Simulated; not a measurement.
# BP (F-43m): Sb_P, q = +1

One charge state (+1) of a substitutional impurity in BP (F-43m), run in a cell of 54 host atoms with 1 P taken out and 1 Sb put in.

Method: plane-wave PAW DFT, r2SCAN; relaxation and single points of a defect supercell at fixed charge in a uniform background.

### Step 1. Set-up

The cell holds 54 atoms: 27 B, 26 P and 1 Sb. Its edges and angles: a = 9.623 Å, b = 9.623 Å, c = 9.623 Å, α = 60.0°, β = 60.0°, γ = 60.0°. It derives from BP (space group F-43m). Nearest the centre at fractional (0.250, 0.583, 0.583): Sb10 at 0.00 Å, B35 at 1.96 Å, B29 at 1.96 Å, B17 at 1.96 Å, B33 at 1.96 Å, P28 at 3.21 Å, P14 at 3.21 Å, P6 at 3.21 Å. The cell carries charge +1.

Structure file:

```xyz
54
Lattice="0.0000 6.8046 6.8046 6.8046 0.0000 6.8046 6.8046 6.8046 0.0000" Properties=species:S:1:pos:R:3 pbc="T T T"
B     0.0000    0.0000    0.0000
P     3.4023    3.4023    3.4023
B     2.2682    2.2682    0.0000
P     5.6705    5.6705    3.4023
B     4.5364    4.5364    0.0000
P     7.9386    7.9386    3.4023
B     2.2682    0.0000    2.2682
P     5.6705    3.4023    5.6705
B     4.5364    2.2682    2.2682
Sb    7.9386    5.6705    5.6705
B     6.8046    4.5364    2.2682
P    10.2068    7.9386    5.6705
B     4.5364    0.0000    4.5364
P     7.9386    3.4023    7.9386
B     6.8046    2.2682    4.5364
P    10.2068    5.6705    7.9386
B     9.0727    4.5364    4.5364
P    12.4750    7.9386    7.9386
B     0.0000    2.2682    2.2682
P     3.4023    5.6705    5.6705
B     2.2682    4.5364    2.2682
P     5.6705    7.9386    5.6705
B     4.5364    6.8046    2.2682
P     7.9386   10.2068    5.6705
B     2.2682    2.2682    4.5364
P     5.6705    5.6705    7.9386
B     4.5364    4.5364    4.5364
P     7.9386    7.9386    7.9386
B     6.8046    6.8046    4.5364
P    10.2068   10.2068    7.9386
B     4.5364    2.2682    6.8046
P     7.9386    5.6705   10.2068
B     6.8046    4.5364    6.8046
P    10.2068    7.9386   10.2068
B     9.0727    6.8046    6.8046
P    12.4750   10.2068   10.2068
B     0.0000    4.5364    4.5364
P     3.4023    7.9386    7.9386
B     2.2682    6.8046    4.5364
P     5.6705   10.2068    7.9386
B     4.5364    9.0727    4.5364
P     7.9386   12.4750    7.9386
B     2.2682    4.5364    6.8046
P     5.6705    7.9386   10.2068
B     4.5364    6.8046    6.8046
P     7.9386   10.2068   10.2068
B     6.8046    9.0727    6.8046
P    10.2068   12.4750   10.2068
B     4.5364    4.5364    9.0727
P     7.9386    7.9386   12.4750
B     6.8046    6.8046    9.0727
P    10.2068   10.2068   12.4750
B     9.0727    9.0727    9.0727
P    12.4750   12.4750   12.4750
```

Screening for the image-charge correction: ε∞ = 9.31, ε0 = 9.42, computed on the host (DFPT, PBEsol, on the r2SCAN cell), and a cell off the functional's own equilibrium shifts the ionic part.

The cell's shortest repeat is 9.6 Å.

The run is spin-polarised, with the moment locked to 1 μB.

### Step 2. Geometry, r2SCAN

Random displacements of about 0.05 Å break the site symmetry at the start, so that the relaxation can reach a distorted minimum if there is one. Forces are taken on a 2×2×2 shifted mesh. The cell holds 1 electron fewer than the neutral one, with a uniform background that keeps it neutral on the whole. The electron count is odd, so at least one spin is unpaired; this run locks the moment at 1 μB.

Input file qp1_M1.relax/input.yaml:

```yaml
crystal:
  lattice:
    - [0.0, 2.26818541, 2.26818541]
    - [2.26818541, 0.0, 2.26818541]
    - [2.26818541, 2.26818541, 0.0]
  atoms:
    - { symbol: B, position: [0.0, 0.0, 0.0] }
    - { symbol: P, position: [0.75, 0.75, 0.75] }
  supercell: [3, 3, 3]
  defects: [{ substitution: { at: 9, symbol: Sb } }]
total_charge: 1
basis:
  ecutwfc: 500
  xc_grid: 2
hamiltonian:
  xc: r2scan
  pseudopotentials: { kind: paw, paw: { folder: soft_1 } }
kpoints:
  mp_grid: { grid: [2, 2, 2], shift: [0.5, 0.5, 0.5] }
magnetization:
  spin_polarized: true
  initial_magnetization: 1
  spin_locking: { lock_magnetization: hard }
scf:
  occupations: { method: fixed }
  max_iter: 80
output:
  forces: true
  charged_corrections: { epsilon: 9.31, static_epsilon: 9.42 }
relax:
  f_tol: 0.02
  max_steps: 80
  random_displacement: { amplitude: 0.05, seed: 7624 }
checkpoint:
  write: "../qp1_M1.relax.run"
  compress: false
  write_wavefunctions: true
  write_every: 100000
```

Command:

```console
$ dft run input.yaml --threads 4 --pin off --max-ram 7536MiB --backend cpu --events-out ev --progress --plain --runs-dir out
```

Numbers of over 12 decimals in the logs are rounded to 6 here.

The program printed:

```text
[... repeated set-up lines and file paths are left out, and long positions are rounded to six places ...]
Warning: This run holds its total moment fixed (magnetization.spin_locking.lock_magnetization: hard) and mixes its density by anderson or broyden (scf.mixing.algorithm, typed or taken by auto). [...]
Engine: dft, aarch64-unknown-linux-gnu
Pseudopotentials: kind: paw
Pseudopotential: B, paw, valence charge 3, recommended cutoff 500 eV (meta_gga), soft_1/B.paw
Pseudopotential: P, paw, valence charge 5, recommended cutoff 500 eV (meta_gga), soft_1/P.paw
Pseudopotential: Sb, paw, valence charge 15, recommended cutoff 500 eV (meta_gga), soft_1/Sb.paw
Functional definition: r2SCAN
  parameter k0 = 0.174
  parameter k1 = 0.065
  parameter a1 = 4.9479
  exchange = r2scan_x(k0 = k0, k1 = k1, a1 = a1)
  correlation = r2scan_c
Crystal: 54 atoms, lattice volume = 630.129 Å³
Basis set: ecut = 500 eV, 16049 PW (Γ), exchange–correlation on 144×144×144 points (8 copies of the dense FFT grid, shifted against one another)
Bands: 167, of which v1, the nominal top of the filled ones, is band 113 counted from 1 (112 counted from 0)
Symmetry: 1 space group operations
k-points: 4 of 8 (time reversal used)
Non-local potential: B, projectors of the file, l = 0: 2, l = 1: 2, l = 2: 1
Non-local potential: P, projectors of the file, l = 0: 2, l = 1: 2, l = 2: 1
Non-local potential: Sb, projectors of the file, l = 0: 2, l = 1: 2, l = 2: 2, l = 3: 1
PAW form: soft (Blöchl's): semilocal exchange-correlation on the pseudo side does not see the compensation charge
PAW frozen core: B, regenerated for the run's functional (the file was generated under x = pbe(κ = 0.804, μ = 0.219515), c = pbe(β = 0.066725))
PAW frozen core: P, regenerated for the run's functional (the file was generated under x = pbe(κ = 0.804, μ = 0.219515), c = pbe(β = 0.066725))
PAW frozen core: Sb, regenerated for the run's functional (the file was generated under x = pbe(κ = 0.804, μ = 0.219515), c = pbe(β = 0.066725))
PAW one-centre angular grid: B, 302 points (default); XC on 223 of its mesh's 2233 points in the sphere
PAW one-centre angular grid: P, 302 points (default); XC on 160 Gauss nodes
PAW one-centre angular grid: Sb, 590 points (default); XC on 160 Gauss nodes
Initial density: superposition of atomic densities (chi_scale 0.1, normalization cell)
Starting moments: Σ|m| = 1 μB on 54 of 54 sites
Initial wavefunctions: pseudopotential atomic-orbital guess
Functional: x = r2scan, c = r2scan; τ floored in thin density (d = 2e-4 eV/Å³)
SCF iter   1: F=—  HF=-30504.220228 eV  |F-HF|=—  |Δ(HF+E_count)|=         —  Δρ=4.38e-2 (↑4.38e-2 ↓4.28e-2)  dr2=5.18e1  dr2_τ=1.47e0  dr2_m=4.24e-3  M=1.000 μB ∫|m|=1.001 μB  β_m=1.20  ethr=3.10e-3  ⟨swp⟩=5.8  Hψ=4762  notcnv=0  defer=390
preconditioner: auto → Resta (q_TF=auto, 2.298 Å⁻¹)  ε∞=4.4  [insulator: Δε(μ)=0.129 eV  Ē_g=11.725 eV  n_scr=136 (ndim 8)  ℏωp=21.7 eV  f_vac=0.000  ε∞_Penn≈4.4]
spin=Collinear: Resta preconditioning applied to the charge; magnetization (m = ρ↑ − ρ↓) channel mixes plain (no charge-response kernel on spin).
SCF iter   2: F=—  HF=-30497.087231 eV  |F-HF|=—  |Δ(HF+E_count)|=    7.13e0  Δρ=2.99e-2 (↑2.99e-2 ↓2.97e-2)  dr2=2.31e1  dr2_τ=4.77e-2  dr2_m=2.03e-4  M=1.000 μB ∫|m|=1.073 μB  β_m=1.20  ethr=3.10e-3  ⟨swp⟩=2.0  Hψ=2257  notcnv=0  defer=402  κ⁻¹=1.0e0(r=1)
SCF iter   3: F=—  HF=-30493.646179 eV  |F-HF|=—  |Δ(HF+E_count)|=    3.44e0  Δρ=1.06e-2 (↑1.05e-2 ↓1.06e-2)  dr2=2.62e0  dr2_τ=9.90e-3  dr2_m=2.71e-4  M=1.000 μB ∫|m|=1.109 μB  β_m=1.20  ethr=3.10e-3  ⟨swp⟩=2.1  Hψ=1867  notcnv=0  defer=406  κ⁻¹=6.2e-2(r=2)
SCF iter   4: F=—  HF=-30493.553849 eV  |F-HF|=—  |Δ(HF+E_count)|=   9.23e-2  Δρ=5.26e-3 (↑5.26e-3 ↓5.22e-3)  dr2=7.24e-1  dr2_τ=2.04e-3  dr2_m=3.76e-5  M=1.000 μB ∫|m|=1.078 μB  β_m=1.20  ethr=1.16e-3  ⟨swp⟩=3.0  Hψ=1626  notcnv=0  defer=417  κ⁻¹=7.0e-3(r=3)
SCF iter   5: F=—  HF=-30493.524326 eV  |F-HF|=—  |Δ(HF+E_count)|=   2.95e-2  Δρ=1.01e-3 (↑9.71e-4 ↓1.01e-3)  dr2=1.87e-2  dr2_τ=4.36e-4  dr2_m=9.22e-5  M=1.000 μB ∫|m|=1.055 μB  β_m=1.20  ethr=3.22e-4  ⟨swp⟩=3.0  Hψ=1843  notcnv=0  defer=417  κ⁻¹=6.0e-5(r=4)
SCF iter   6: F=—  HF=-30493.529478 eV  |F-HF|=—  |Δ(HF+E_count)|=   5.15e-3  Δρ=5.91e-4 (↑5.91e-4 ↓5.63e-4)  dr2=4.10e-3  dr2_τ=1.00e-4  dr2_m=2.73e-5  M=1.000 μB ∫|m|=1.076 μB  β_m=1.20  ethr=8.33e-6  ⟨swp⟩=3.6  Hψ=1710  notcnv=0  defer=420  κ⁻¹=4.1e-5(r=5)
SCF iter   7: F=—  HF=-30493.531587 eV  |F-HF|=—  |Δ(HF+E_count)|=   2.11e-3  Δρ=2.50e-4 (↑2.50e-4 ↓2.35e-4)  dr2=8.26e-4  dr2_τ=1.39e-5  dr2_m=1.13e-5  M=1.000 μB ∫|m|=1.076 μB  β_m=1.20  ethr=1.82e-6  ⟨swp⟩=3.0  Hψ=2212  notcnv=0  defer=420  κ⁻¹=1.0e-5(r=6)
SCF iter   8: F=—  HF=-30493.532033 eV  |F-HF|=—  |Δ(HF+E_count)|=   4.46e-4  Δρ=9.01e-5 (↑8.31e-5 ↓9.01e-5)  dr2=9.78e-5  dr2_τ=1.03e-6  dr2_m=3.65e-6  M=1.000 μB ∫|m|=1.069 μB  β_m=1.20  ethr=3.67e-7  ⟨swp⟩=2.0  Hψ=1601  notcnv=0  defer=420  κ⁻¹=4.2e-6(r=7)
SCF iter   9: F=—  HF=-30493.532105 eV  |F-HF|=—  |Δ(HF+E_count)|=   7.14e-5  Δρ=1.99e-5 (↑1.92e-5 ↓1.99e-5)  dr2=4.66e-6  dr2_τ=2.62e-7  dr2_m=4.33e-7  M=1.000 μB ∫|m|=1.069 μB  β_m=1.20  ethr=4.44e-9  ⟨swp⟩=3.0  Hψ=4676  notcnv=0  κ⁻¹=4.1e-7(r=8)
SCF iter  10: F=-30493.532102 eV  HF=-30493.532104 eV  |F-HF|=2.66e-6  |Δ(HF+E_count)|=   1.90e-7  Δρ=9.95e-6 (↑9.95e-6 ↓9.84e-6)  dr2=1.46e-6  dr2_τ=1.29e-7  dr2_m=1.55e-8  M=1.000 μB ∫|m|=1.069 μB  ethr=2.07e-9  ⟨swp⟩=4.0  Hψ=3200  notcnv=0
SCF 1 converged in 10 iterations: F = -30493.532102 eV  dr2 = 1.46e-6
  greatest PAW one-centre occupation: 0.995 electrons in one spin orbital (limit 2), on the Sb atom at site 9 (counted from 0), in its partial waves of l = 2
relax step   1: F+E_penalty+E_count = -30493.53210167 eV  Δ(F+E_penalty+E_count) = +0.000e0 eV  max|allowed force component| = 4.786e0 eV/Å  Δτ_max = 0.0000 Å  (10 SCF iters, dr2 threshold 1.00e-5 eV, accepted)
[... the SCF cycles and remarks between the steps are left out from here to the last step ...]
relax step   2: F+E_penalty+E_count = -30496.64533283 eV  Δ(F+E_penalty+E_count) = -3.113e0 eV  max|allowed force component| = 9.598e-1 eV/Å  Δτ_max = 0.1933 Å  (8 SCF iters, dr2 threshold 1.00e-4 eV, accepted)
relax step   3: F+E_penalty+E_count = -30497.00499498 eV  Δ(F+E_penalty+E_count) = -3.597e-1 eV  max|allowed force component| = 1.181e-1 eV/Å  Δτ_max = 0.0518 Å  (8 SCF iters, dr2 threshold 5.76e-5 eV, accepted)
relax step   4: F+E_penalty+E_count = -30496.99388251 eV  Δ(F+E_penalty+E_count) = +1.111e-2 eV  max|allowed force component| = 3.695e-1 eV/Å  Δτ_max = 0.0153 Å  (8 SCF iters, dr2 threshold 8.72e-7 eV, rejected (line search))
relax step   5: F+E_penalty+E_count = -30497.00903202 eV  Δ(F+E_penalty+E_count) = -4.037e-3 eV  max|allowed force component| = 2.281e-2 eV/Å  Δτ_max = 0.0075 Å  (9 SCF iters, accepted)
SCF iter   1: F=—  HF=-30497.009254 eV  |F-HF|=—  |Δ(HF+E_count)|=         —  Δρ=3.94e-5 (↑3.94e-5 ↓3.93e-5)  dr2=3.49e-5  dr2_τ=8.69e-6  dr2_m=5.40e-8  M=1.000 μB ∫|m|=1.084 μB  β_m=1.20  ethr=1.75e-7  ⟨swp⟩=5.0  Hψ=2773  notcnv=0  defer=420
SCF iter   2: F=—  HF=-30497.009082 eV  |F-HF|=—  |Δ(HF+E_count)|=   1.72e-4  Δρ=2.80e-5 (↑2.79e-5 ↓2.80e-5)  dr2=1.60e-5  dr2_τ=2.55e-8  dr2_m=1.94e-9  M=1.000 μB ∫|m|=1.084 μB  β_m=1.20  ethr=1.55e-8  ⟨swp⟩=2.0  Hψ=2298  notcnv=0  defer=405  κ⁻¹=1.0e0(r=1)
SCF iter   3: F=—  HF=-30497.009080 eV  |F-HF|=—  |Δ(HF+E_count)|=   1.37e-6  Δρ=1.41e-5 (↑1.41e-5 ↓1.40e-5)  dr2=3.50e-6  dr2_τ=7.73e-9  dr2_m=2.72e-10  M=1.000 μB ∫|m|=1.084 μB  β_m=1.20  ethr=7.10e-9  ⟨swp⟩=3.0  Hψ=1869  notcnv=0  defer=405  κ⁻¹=2.2e-1(r=2)
SCF iter   4: F=—  HF=-30497.009080 eV  |F-HF|=—  |Δ(HF+E_count)|=   5.90e-8  Δρ=4.97e-6 (↑4.97e-6 ↓4.93e-6)  dr2=6.35e-7  dr2_τ=1.05e-9  dr2_m=2.20e-10  M=1.000 μB ∫|m|=1.084 μB  β_m=1.20  ethr=1.55e-9  ⟨swp⟩=2.0  Hψ=1848  notcnv=0  defer=405  κ⁻¹=6.0e-3(r=3)
SCF iter   5: F=—  HF=-30497.009080 eV  |F-HF|=—  |Δ(HF+E_count)|=   6.93e-8  Δρ=1.25e-6 (↑1.19e-6 ↓1.25e-6)  dr2=3.17e-8  dr2_τ=1.01e-10  dr2_m=3.26e-10  M=1.000 μB ∫|m|=1.084 μB  β_m=1.20  ethr=4.44e-11  ⟨swp⟩=3.0  Hψ=4744  notcnv=0  κ⁻¹=2.9e-4(r=4)
SCF iter   6: F=-30497.009080 eV  HF=-30497.009080 eV  |F-HF|=7.49e-10  |Δ(HF+E_count)|=   4.94e-9  Δρ=7.16e-7 (↑7.16e-7 ↓7.14e-7)  dr2=1.10e-8  dr2_τ=4.06e-11  dr2_m=3.13e-11  M=1.000 μB ∫|m|=1.084 μB  ethr=1.41e-11  ⟨swp⟩=3.0  Hψ=3168  notcnv=0
SCF 6 converged in 6 iterations: F = -30497.009080 eV  dr2 = 1.10e-8
relax step   6: F+E_penalty+E_count = -30497.00908027 eV  Δ(F+E_penalty+E_count) = -4.825e-5 eV  max|allowed force component| = 1.208e-2 eV/Å  Δτ_max = 0.0019 Å  (6 SCF iters, accepted)
NSCF: frozen V_eff on 4 k-points
the band table was solved once a step of the walk had ended and its energy, with any forces and stress, was formed, with the checks that follow a solve (8001 applications of the Hamiltonian). They found nothing against the state; [...]
iter 1 solved again at ethr=4.90e-12 eV; its pass at ethr=3.10e-3 eV (dr2=1.10e-8 eV) is discarded
SCF iter   1: F=—  HF=-30497.009080 eV  |F-HF|=—  |Δ(HF+E_count)|=         —  Δρ=7.16e-7 (↑7.16e-7 ↓7.14e-7)  dr2=1.10e-8  dr2_τ=4.06e-11  dr2_m=3.13e-11  M=1.000 μB ∫|m|=1.084 μB  β_m=1.20  ethr=4.90e-12  ⟨swp⟩=1.0  Hψ=3736  notcnv=0
SCF iter   2: F=-30497.009080 eV  HF=-30497.009080 eV  |F-HF|=1.01e-9  |Δ(HF+E_count)|=  8.04e-10  Δρ=5.23e-7 (↑5.23e-7 ↓5.20e-7)  dr2=5.95e-9  dr2_τ=2.14e-11  dr2_m=2.99e-12  M=1.000 μB ∫|m|=1.084 μB  ethr=4.90e-12  ⟨swp⟩=2.0  Hψ=2268  notcnv=0
SCF 7 converged in 2 iterations: F = -30497.009080 eV  dr2 = 5.95e-9
NSCF: frozen V_eff on 4 k-points
the band table was solved once a step of the walk had ended and its energy, with any forces and stress, was formed, with the checks that follow a solve (4957 applications of the Hamiltonian). They found nothing against the state; [...]
SCF converged after 2 iterations
Stability not checked: this state was not tested for a lower state beside it, because the mixer in use, unlike msr1, does not test its closes by its own steps (another_mixer; see scf.mixing.algorithm and scf.lower_state_search)
Magnetization: 1.0000 μB (113.0000 up, 112.0000 down)
Absolute magnetization: 1.0863 μB (∫|ρ↑−ρ↓|, with the PAW one-centre terms)
Spin contamination: 0.0008 ħ² per cell (⟨S²⟩ above its minimum at these occupations)
Per-site moments (μB) at R_I (Å): [(0.011643, 0.807516), (0.00611551, 0.809404), (0.00795886, 0.807336), [... 51 left out ...]
Free energy (F): -30497.009080 eV
Harris-Foulkes:  -30497.009080 eV  (|F-HF|=1.01e-9)
Internal energy: -30497.009080 eV  (E = F + TS)
E sigma→0 (E₀):  -30497.009080 eV
Fermi energy:    9.454152 (↑ 9.403054, ↓ 9.454152) eV
--- Per-component energies (eV) ---
  E_band       = 371.778305
  E_kinetic    = 3350.342390
  E_local      = -3528.116315  (includes V_loc(G=0)·N_el)
  E_nonlocal   = 1410.191976
  E_hartree    = 1305.777600
  E_xc         = -2756.552609
  E_vxc        = -2963.068688  (∫ρ·V_xc dr)
  E_paw        = -21436.586623  (= ΣΔE_a)
  E_vpaw       = -644.538992  (= ΣTr[D̂ρ^β])
  E_aug_tail   = 0.000048  (compensation charges beyond the density's cutoff)
  E_vtau       = 135.412899  (kinetic-family band-sum trace: ∫τ·v_τ [+ j·A + Jᵃ·Aᵃ] dr)
  E_ewald      = -8839.711767
  E_core_change = -2.353781  (= ΣΔE_core)
  E_smearing   = -0.000000  (= −TS)
  E_closure    = 0.000000  (closes the sum)
  E_deformation_potential = 16.580017  (in the stress; not in F)
  Σ components = -30497.009080   (vs F -30497.009080, Δ=0.00e0)
--- Forces (eV/Å), atoms counted from 1 ---
  atom   1  B     -0.00030412     0.00046138     0.00056338
  atom   2  P     -0.00131931     0.00142835    -0.00069417
  [... 5 atoms left out ...]
  atom   8  P     -0.00280041    -0.00116465     0.00064653
  [... 1 atom left out ...]
  atom  10  Sb     0.00018733     0.01205900    -0.00104452
  [... 3 atoms left out ...]
  atom  14  P     -0.00120317    -0.00169295     0.00264330
  [... 1 atom left out ...]
  atom  16  P      0.00241869     0.00314248     0.00238424
  atom  17  B     -0.00027908    -0.00147172     0.00063575
  [... 4 atoms left out ...]
  atom  22  P      0.00195930     0.00080342    -0.00028946
  [... 3 atoms left out ...]
  atom  26  P      0.00126900     0.00168087    -0.00079599
  [... 2 atoms left out ...]
  atom  29  B     -0.00220972    -0.00068490    -0.00003616
  [... 3 atoms left out ...]
  atom  33  B      0.00008560    -0.00219893     0.00041575
  [... 1 atom left out ...]
  atom  35  B      0.00078901    -0.00072610     0.00039281
  [... 19 atoms left out ...]
  max |Σ_I F_I| component: 7.45e-3 eV/Å
--- Charged-cell corrections in eV (Makov–Payne, q = +1.000 e, ε = 9.420) ---
  F (periodic)     = -30497.009080  (uncorrected; the corrections below are reported, never added to it)
  E_corr1          = +0.257494  (monopole, q²α_M/2εL)
  F Makov-Payne    = -30496.751586  (F + E_corr1; no measured alignment; for a localised charge, not one spread in a band: unchecked)
  no potential alignment in this run, which stands beside a crystal: run the host's input off dft write-host-input, and read the two finished runs by dft place-levels (neither reads a slab, a wire or a sheet, whose cell leaves a vacuum)
--- Band table (eV; the first three rows and the last of 8) ---
  k-point 0 ↑: bands = ["-19.9753", "-19.9696", "-19.9495", "-19.8963", [... 159 left out ...] "15.6440", "15.9812", "16.0305", "16.0363"]
  k-point 1 ↑: bands = ["-19.9753", "-19.9696", "-19.9495", "-19.8963", [... 159 left out ...] "15.8411", "16.0454", "16.0558", "16.1131"]
  [... further k-points left out ...]
--- Relaxed structure (6 steps of the walk, 5 accepted, 0 SCFs on fresh bases) ---
  F+E_penalty+E_count = -30497.00908027 eV   max|allowed force component| = 1.208e-2 eV/Å
  atoms:
    - { symbol: B, position: [-0.001034, 0.001285, 0.000495] }
    - { symbol: P, position: [0.249316, 0.251593, 0.250524] }
    [... 5 atoms left out ...]
    - { symbol: P, position: [0.249781, 0.585525, 0.246937] }
    [... 1 atom left out ...]
    - { symbol: Sb, position: [0.249300, 0.585140, 0.583829] }
    [... 3 atoms left out ...]
    - { symbol: P, position: [0.249535, 0.920720, 0.247609] }
    [... 1 atom left out ...]
    - { symbol: P, position: [0.249894, 0.920565, 0.584421] }
    - { symbol: B, position: [-0.024718, 0.675251, 0.675016] }
    [... 4 atoms left out ...]
    - { symbol: P, position: [0.585120, 0.248780, 0.583996] }
    [... 3 atoms left out ...]
    - { symbol: P, position: [0.585045, 0.585449, 0.247216] }
    [... 2 atoms left out ...]
    - { symbol: B, position: [0.340453, 0.309916, 0.675082] }
    [... 3 atoms left out ...]
    - { symbol: B, position: [0.340387, 0.675241, 0.309938] }
    [... 1 atom left out ...]
    - { symbol: B, position: [0.340166, 0.675218, 0.674761] }
    [... 19 atoms left out ...]
```

The job ended after 7.3 min (4 threads of Arm Neoverse V1, shared host; peak memory 3.7 GiB; 28 min of CPU time).

The steps of the relaxation:

```csv
step,energy less that of the first step (eV),largest force component (eV/Å)
1,0.0000,4.7857
2,-3.1132,0.9598
3,-3.4729,0.1181
4,-3.4618,0.3695
5,-3.4769,0.0228
6,-3.4770,0.0121
```

Relaxation step 4 was tried and not accepted.

The atoms that moved most (Å, from the sites as typed, ahead of the random displacement, the mean shift of all atoms taken out):

```csv
atom,dx,dy,dz,length
B29,-0.114,0.108,-0.115,0.195
B17,0.103,-0.109,-0.114,0.188
B33,-0.113,-0.109,0.102,0.188
B35,0.101,0.104,0.101,0.176
P12,0.023,0.021,0.011,0.032
P28,0.010,0.020,0.023,0.032
P16,0.022,0.009,0.022,0.032
P8,-0.018,-0.020,0.009,0.029
```

The largest force component ends at 0.0121 eV/Å, within the tolerance of 0.02 eV/Å. The energy fell by 3.48 eV, counted from the randomly displaced start.

Neighbours of Sb10 at the end:

```csv
atom,distance (Å)
B35,2.136
B33,2.152
B17,2.153
B29,2.163
P52,3.232
P14,3.232
P16,3.234
P22,3.234
P6,3.234
P26,3.235
P28,3.235
P48,3.235
P12,3.235
P8,3.238
P46,3.238
P4,3.238
```

(Part 1 of 2 ends here.)

[Logs are printed without paths, hosts, clocks, repeated set-up lines and the standing remarks that a program may print on its own settings, such as how far it seeks lower states.]

[Hosts, paths, dates, database ids (printed as entryN), source tags and the programs' standing remarks are cut or masked in the printed files.]

[A defect's name tells the site on which it was built; relaxed atoms can leave that site.]

[For some hosts the program warned that the k-mesh of the response run may be too coarse for force constants and the static dielectric constant; such warnings are not shown here.]
